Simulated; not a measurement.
**Optical response of a layer of AsOF3 (model structure)**

Wanted: the polarisability per area and the absorbance of a AsOF3 (model structure) sheet. The cell was made here by substitution or stacking, whether or not such a phase is known.

Main program and level: unnamed code; DFT, PBE, plane-wave PAW, default files, scalar-relativistic, independent-particle optical response without local fields.

Most raw output is cut from this account.

**1. Set-up**

The cell holds 5 atoms: 1 As, 3 F and 1 O. Cell: a = 3.940 Å, b = 5.353 Å, c = 31.000 Å, α = 90.0°, β = 90.0°, γ = 42.6°. All Sb replaced by As in a single layer of SbOF3. Vacuum lies along c. The height across the vacuum is the one that the program set for its solve, not the one typed.

Coordinates:

```cif
data_structure
_symmetry_space_group_name_H-M 'P 1'
_symmetry_Int_Tables_number 1
_cell_length_a 3.9396
_cell_length_b 5.3530
_cell_length_c 30.9997
_cell_angle_alpha 90.000
_cell_angle_beta 90.000
_cell_angle_gamma 42.613
_cell_volume 442.61
loop_
_atom_site_label
_atom_site_type_symbol
_atom_site_fract_x
_atom_site_fract_y
_atom_site_fract_z
_atom_site_occupancy
As1 As 0.00000 0.00000 0.31905 1
F2 F 0.00000 0.00000 0.37711 1
F3 F 0.50000 0.00000 0.31905 1
F4 F 0.00000 0.00000 0.26099 1
O5 O 0.50000 0.50000 0.31905 1
```

**2. Relaxation**

Spectra hang on bond lengths, so the cell is first brought to its minimum.

This step: DFT, PBE, plane-wave PAW, default files, scalar-relativistic, relaxation.

Input file input.yaml:

```yaml
crystal:
  lattice:
    - [3.93956149, 0.0, 0.0]
    - [3.93956149, 3.62421871, 0.0]
    - [0.0, 0.0, 19.78087]
  atoms:
    - { symbol: As, position: [0.0, 0.0, 0.5] }
    - { symbol: F, position: [0.0, 0.0, 0.59099375] }
    - { symbol: F, position: [0.5, 0.0, 0.5] }
    - { symbol: F, position: [0.0, 0.0, 0.40900625] }
    - { symbol: O, position: [0.5, 0.5, 0.5] }
  periodic: [true, true, false]
kpoints:
  mp_grid: { grid: [10, 10, 1] }
scf:
  occupations: { method: fermi_dirac, width: 0.05 }
hamiltonian:
  xc: pbe
  pseudopotentials: { kind: paw }
output:
  forces: true
  stress: true
relax:
  f_tol: 0.02
  max_steps: 50
  cell: {}
```

Started as:

```bash
$ dft run input.yaml --threads 4 --pin off --max-ram 8192MiB --backend cpu --events-out ev --progress --plain --runs-dir out
```

Run time: 17 s. Hardware: 4 threads of AMD EPYC 9R45, shared host; peak memory 0.99 GiB; 64 s of CPU time.

With the open boundary the program solves in a cell lengthened to 31.0 Å along the normal; volumes below are of that cell.

The steps of the relaxation:

```
step  energy less that of the first step (eV)  largest force component (eV/Å)  volume (Å³)
   1                                   0.0000                          1.6796       442.61
   2                                  -0.1887                          0.9629       433.29
   3                                  -0.2676                          0.3483       419.99
   4                                  -0.2725                          0.0022       422.45
  5*                                  -0.2623                          0.0020       422.45
   6                                  -0.2630                          0.0008       421.65
  7*                                  -0.2624                          0.0007       421.65
```

Relaxation steps marked * repeat the geometry before them on a plane-wave basis chosen anew for their cell, so energy and pressure can jump there.

Forces are held to the 8 operations that the run works with; a distortion that breaks them can't arise in this run.

```
cell as run  before  after  change
      a (Å)   3.940  3.901  -1.0 %
      b (Å)   5.353  5.232  -2.3 %
      γ (°)   42.61  41.79  -1.9 %
```

The atoms that moved most (Å, along periodic axes as changes of fractional coordinates times the final cell, across vacuum about the mean position):

```
atom     dx     dy      dz  length
  F2  0.000  0.000  -0.075   0.075
  F4  0.000  0.000   0.075   0.075
```

The relaxed structure:

```xyz
5
Lattice="3.9008 0.0000 0.0000 3.9008 3.4869 0.0000 0.0000 0.0000 30.9997" Properties=species:S:1:pos:R:3
As    0.0000    0.0000    9.8904
F     0.0000    0.0000   11.6155
F     1.9504    0.0000    9.8904
F     0.0000    0.0000    8.1654
O     3.9008    1.7434    9.8904
```

The relaxation ends with a largest force component of 7.1e-4 eV/Å.

**3. Ground state and bands**

First the ground state: is it a metal or has it a gap?

This step: DFT, PBE, plane-wave PAW, default files, scalar-relativistic, ground state.

The cell differs from the one that the last finished run ended in (c 31.000 → 18.450 Å).

Input file input.yaml:

```yaml
crystal:
  lattice:
    - [3.9008276389, 0.0, 0.0]
    - [3.9008276389, 3.4868535161, 0.0]
    - [0.0, 0.0, 18.45]
  atoms:
    - { symbol: As, position: [0.0, 0.0, 0.5] }
    - { symbol: F, position: [0.0, 0.0, 0.5934974885] }
    - { symbol: F, position: [0.5, 0.0, 0.5] }
    - { symbol: F, position: [0.0, 0.0, 0.4065025115] }
    - { symbol: O, position: [0.5, 0.5, 0.5] }
kpoints:
  mp_grid: { grid: [10, 10, 1] }
  band_path:
    path:
      - [0.0, 0.0, 0.0]
      - [0.0, 0.5, 0.0]
      - [-0.5, 0.0, 0.0]
      - [-0.5, -0.5, 0.0]
      - [0.0, 0.0, 0.0]
      - [-0.5, 0.0, 0.0]
    npoints: 12
scf:
  occupations: { method: fermi_dirac, width: 0.05 }
  n_extra_bands: 9
hamiltonian:
  xc: pbe
  pseudopotentials: { kind: paw }
output:
  forces: true
  stress: true
  populations: true
  write_bands: true
  write_density: true
  write_potential: true
  elf: true
  volumetric_format: npy
```

Elapsed: 2.9 s, on 4 threads; peak memory 0.75 GiB.

This step gave:

```
free energy                  : -7845.8070 eV
Fermi energy                 : -5.218 eV
gap by band count            : 1.354 eV
electrons                    : 42
symmetry operations          : 8
gap on the path              : 1.354 eV
least direct gap on the path : 2.179 eV
```

There is a gap, 1.35 eV on the path, so no carriers' term is needed.

Electronic bands along the path, in eV, zero at the Fermi level; v1 is the highest filled band, c1 the lowest empty one:

```
  point     v4     v3     v2     v1    c1    c2    c3     c4
      Γ  -3.05  -2.62  -1.57  -1.57  0.61  7.31  7.54   8.34
halfway  -3.03  -2.92  -1.84  -1.06  2.04  8.14  8.16   8.65
      X  -3.28  -3.00  -2.14  -0.76  4.64  8.01  9.17   9.17
halfway  -3.21  -2.86  -1.64  -0.75  4.45  7.07  8.86   9.07
      S  -3.38  -2.64  -1.25  -0.74  4.00  6.35  8.56   8.95
halfway  -2.87  -2.65  -1.76  -1.06  3.75  5.04  9.39  10.14
      Y  -2.66  -2.61  -2.24  -1.58  2.65  6.15  9.51   9.68
halfway  -2.90  -2.61  -1.96  -1.58  1.44  7.98  8.04   8.11
      Γ  -3.05  -2.62  -1.57  -1.57  0.61  7.31  7.54   8.34
halfway  -2.89  -2.88  -1.74  -1.06  2.51  7.16  8.62   8.77
      S  -3.38  -2.64  -1.25  -0.74  4.00  6.35  8.56   8.95
```

ELF in the ca plane at fractional y = 0.000, with atoms of As and F within 0.2 Å of it. It is the smooth field of the valence electrons, not physical close to the nuclei.

Ten even steps from '0' (0.00) to '9' (0.81), each cell a mean:
```
00000000000000038988522478896100000000000000
00000000000000026985334337984100000000000000
00000000000000012420267411331000000000000000
00000000000000000002798940000000000000000000
00000000000000000003987960000000000000000000
00000000000000001101588720110000000000000000
00000000000000014652245313652000000000000000
00000000000000037997433458995100000000000000
00000000000000048868522478796200000000000000
```
Atoms in or near the plane, at fractional coordinates: As at (0.50, 0.00), F at (0.59, 0.00), F at (0.50, 0.50), F at (0.41, 0.00).

Electrostatic potential energy in the ca plane at fractional y = 0.000, with atoms of As and F within 0.2 Å of it. With pseudopotentials it is smooth inside the atoms' cores, unlike the true potential.

Values in eV, 5 rows by 16 columns, each cell a mean:
```
  3   3   3   3   3   2 -22 -16 -16 -23   0   3   3   3   3   3
  3   3   3   3   3   3   2  -9 -14   1   3   3   3   3   3   3
  3   3   3   3   3   3   2 -18 -25   2   3   3   3   3   3   3
  3   3   3   3   3   3   1  -9 -13   0   3   3   3   3   3   3
  3   3   3   3   3   2 -32 -17 -13 -33  -1   3   3   3   3   3
```
Atoms in or near the plane, at fractional coordinates: As at (0.50, 0.00), F at (0.59, 0.00), F at (0.50, 0.50), F at (0.41, 0.00).

**4. Spectrum**

The spectrum is a sum over vertical transitions between filled and empty bands at the fixed density, so many empty bands are needed.

This step: DFT, PBE, plane-wave PAW, default files, scalar-relativistic, independent-particle optical response without local fields.

input.yaml, the sections that differ from step 3:

```yaml
kpoints:
  mp_grid: { grid: [10, 10, 1] }
scf:
  occupations: { method: fixed }
output:
  optics:
    e_range: [0, 20]
    de: 0.05
    sigma: 0.05
    nscf_kmesh: { grid: [14, 14, 1] }
    bands: { spectra_wanted_up_to: 20 }
# crystal, hamiltonian: as in step 3
```

The job ended after 22 s (4 threads; peak memory 1.7 GiB).

Read-outs, printed or worked out from the files:

```
static polarisability along x                         : 0.7450 Å
onset (0.5 % absorbance, or the direct gap if higher) : 2.180 eV
strongest absorbance peak                             : 9.588 eV
peak absorbance                                       : 11.24 %
least direct gap on the mesh                          : 2.179 eV
bands summed                                          : 78
spectra valid up to                                   : 26.34 eV
program's estimate of the k-sum error in Im epsilon   : 0.21 %
electrons in the f-sum                                : 15.00
```

The absorbance of the free sheet has structure finer than the step of the table below, so its rows give means over 0.5 eV, whole bins alone (the curve runs from 0 to 20 eV). Peaks (eV: height): E ∥ x 7.60: 9.13, 9.60: 11.2, 10.90: 6.76, 11.80: 7.48, 17.95: 10.6, 19.20: 8.93, 19.50: 9.26; E ∥ y 5.50: 5.43, 7.20: 6.96, 9.40: 12.7, 9.80: 15.3, 12.75: 5.40, 15.85: 7.96, 18.00: 10.1.

Absorbance of the free sheet against photon energy; means over each step:

```
photon energy (eV)  E ∥ x (%)  E ∥ y (%)
               1.5          0          0
               2.0      0.137     1.5e-4
               2.5      0.701     0.0304
               3.0      0.406      0.189
               3.5      0.429       1.17
               4.0       1.10       1.16
               4.5      0.988       1.52
               5.0      0.935       1.77
               5.5      0.829       3.93
               6.0      0.611       1.37
               6.5      0.592       1.09
               7.0      0.832       2.95
               7.5       4.08       6.18
               8.0      0.929       3.41
               8.5      0.393       1.58
               9.0       1.98       1.95
               9.5       9.10       9.94
              10.0       5.73       9.29
              10.5       5.84       3.80
              11.0       5.84       3.41
              11.5       5.51       1.67
              12.0       5.14       2.57
              12.5       3.42       4.39
              13.0       3.08       4.10
              13.5       3.05       3.99
              14.0       3.24       3.14
              14.5       3.07       3.23
              15.0       3.27       3.44
              15.5       3.38       4.36
              16.0       3.67       5.42
              16.5       4.06       4.31
              17.0       4.02       4.83
              17.5       3.70       6.25
              18.0       7.16       8.83
              18.5       6.36       6.30
              19.0       7.84       5.53
              19.5       8.23       4.36
```

The Im polarisability per area has structure finer than the step of the table below, so its rows give means over 1 eV, whole bins alone (the curve runs from 0 to 20 eV). Peaks (eV: height): E ∥ x 2.2: 0.641, 3.8: 0.503, 7.6: 2.08, 9.6: 2.07, 11.8: 1.08, 17.9: 1.04, 19.5: 0.824; E ∥ y 5.5: 1.64, 7.2: 1.64, 9.4: 2.44, 9.8: 2.92, 12.8: 0.704, 15.8: 0.859, 18.0: 0.988.

Table of Im polarisability per area by photon energy; means over each step:

```
photon energy (eV)  E ∥ x (Å)  E ∥ y (Å)
                 1          0          0
                 2      0.183    0.00207
                 3      0.232      0.193
                 4      0.373      0.496
                 5      0.296      0.747
                 6      0.172      0.506
                 7      0.237      0.784
                 8      0.457      0.753
                 9      0.593      0.686
                10       1.15       1.47
                11      0.855      0.446
                12      0.682      0.355
                13      0.397      0.539
                14      0.365      0.388
                15      0.341      0.380
                16      0.399      0.513
                17      0.366      0.477
                18      0.567      0.763
                19      0.685      0.458
```

Table of Re polarisability per area by photon energy:

```
photon energy (eV)  E ∥ x (Å)  E ∥ y (Å)
               0.0      0.745      0.856
               0.5      0.752      0.861
               1.0      0.774      0.876
               1.5      0.826      0.905
               2.0       1.01      0.955
               2.5      0.677       1.05
               3.0      0.634       1.22
               3.5      0.801       1.10
               4.0      0.659      0.985
               4.5      0.576      0.963
               5.0      0.522       1.06
               5.5      0.542      0.555
               6.0      0.590      0.389
               6.5      0.700      0.774
               7.0      0.871       1.43
               7.5       1.54      0.454
               8.0      0.340    -0.0295
               8.5      0.783      0.423
               9.0       1.50       1.08
               9.5      0.923      0.696
              10.0      0.226     -0.831
              10.5      0.223     -0.454
              11.0     0.0198    -0.0461
              11.5      0.138     -0.111
              12.0     -0.224      0.373
              12.5   -0.00248      0.181
              13.0     0.0181    -5.3e-4
              13.5     0.0637    0.00925
              14.0     0.0727     0.0189
              14.5      0.103      0.105
              15.0      0.209      0.173
              15.5      0.227      0.266
              16.0      0.205    -0.0483
              16.5     0.0979      0.107
              17.0      0.238      0.192
              17.5      0.267      0.346
              18.0     0.0379     0.0305
              18.5      0.155     -0.306
              19.0     0.0788     -0.277
              19.5     -0.136     -0.256
              20.0     -0.183     -0.104
```

**5. Static response with local fields**

Perturbation theory gives the static response with local fields and the functional's kernel, and it needs no empty bands.

This step: DFT, PBE, plane-wave PAW, default files, scalar-relativistic, static field response by perturbation theory with local fields.

input.yaml, the sections that differ from step 4:

```yaml
crystal:
  lattice:
    - [3.9008276389, 0.0, 0.0]
    - [3.9008276389, 3.4868535161, 0.0]
    - [0.0, 0.0, 18.45]
  atoms:
    - { symbol: As, position: [0.0, 0.0, 0.5] }
    - { symbol: F, position: [0.0, 0.0, 0.5934974885] }
    - { symbol: F, position: [0.5, 0.0, 0.5] }
    - { symbol: F, position: [0.0, 0.0, 0.4065025115] }
    - { symbol: O, position: [0.5, 0.5, 0.5] }
  periodic: [true, true, false]
dielectric: {}
# kpoints, scf, hamiltonian: as in step 4
# output: removed
```

The job ended after 47 s (4 threads; peak memory 3 GiB; 2.9 min of CPU time).

This step gave:

| Item | Value |
| --- | --- |
| static polarisability along x | 0.7199 Å |

Polarisability per area with local fields (Å):

```
0.7199 0.0000 0.0000
0.0000 0.8225 0.0000
0.0000 0.0000 0.2308
```

Diagonal elements. Born, by row:

```
atom  Z*xx (e)  Z*yy (e)  Z*zz (e)
 As1     5.257     6.257     1.336
  F2    -0.571    -0.855    -0.467
  F3    -3.317     -0.68     -0.17
  F4    -0.571    -0.855    -0.467
  O5    -0.798    -3.868    -0.232
```

The principal values of the polarisability per area with local fields are 0.2308, 0.7199 and 0.8225 Å.

**6. Results**

```json
{
  "gap on the path": "1.35 eV",
  "least direct gap on the path": "2.18 eV",
  "static polarisability along x": "0.745 Å",
  "onset (0.5 % absorbance, or the direct gap if higher)": "2.18 eV",
  "strongest absorbance peak": "9.59 eV",
  "peak absorbance": "11.2 %",
  "static polarisability along x (static response with local fields)": "0.720 Å"
}
```

At this level (PBE, independent particles) the AsOF3 sheet has a static in-plane polarisability of 0.75 Å (0.72 Å with local fields) and absorbs 0.9 % of green light at normal incidence (E ∥ x). The gap is indirect (1.35 eV), so absorption without phonons can begin only at the direct gap of 2.18 eV. In the base run the highest peak of the absorbance is 11.2 % of normally incident light, at 9.59 eV (E ∥ x, up to 20 eV). With local fields and the functional's kernel the static response is 0.720 against 0.745 for independent particles (-3 %). In the base spectrum excitons and phonon-assisted transitions are missing, and so are local fields; PBE gaps are as a rule too small, which pulls the onset down and the polarisability up. In the base run ε includes the program's bounded estimate of what the bands above those summed add. In the base run the cell is 18.4 Å high, and the in-plane polarisability is (ε − 1) times that height over 4π; a run in another cell uses its own height.

[Logs are printed without paths, hosts, clocks, repeated set-up lines and the standing remarks that a program may print on its own settings, such as how far it seeks lower states.]

[Hosts, paths, dates, database ids (printed as entryN), source tags and the programs' standing remarks are cut or masked in the printed files.]
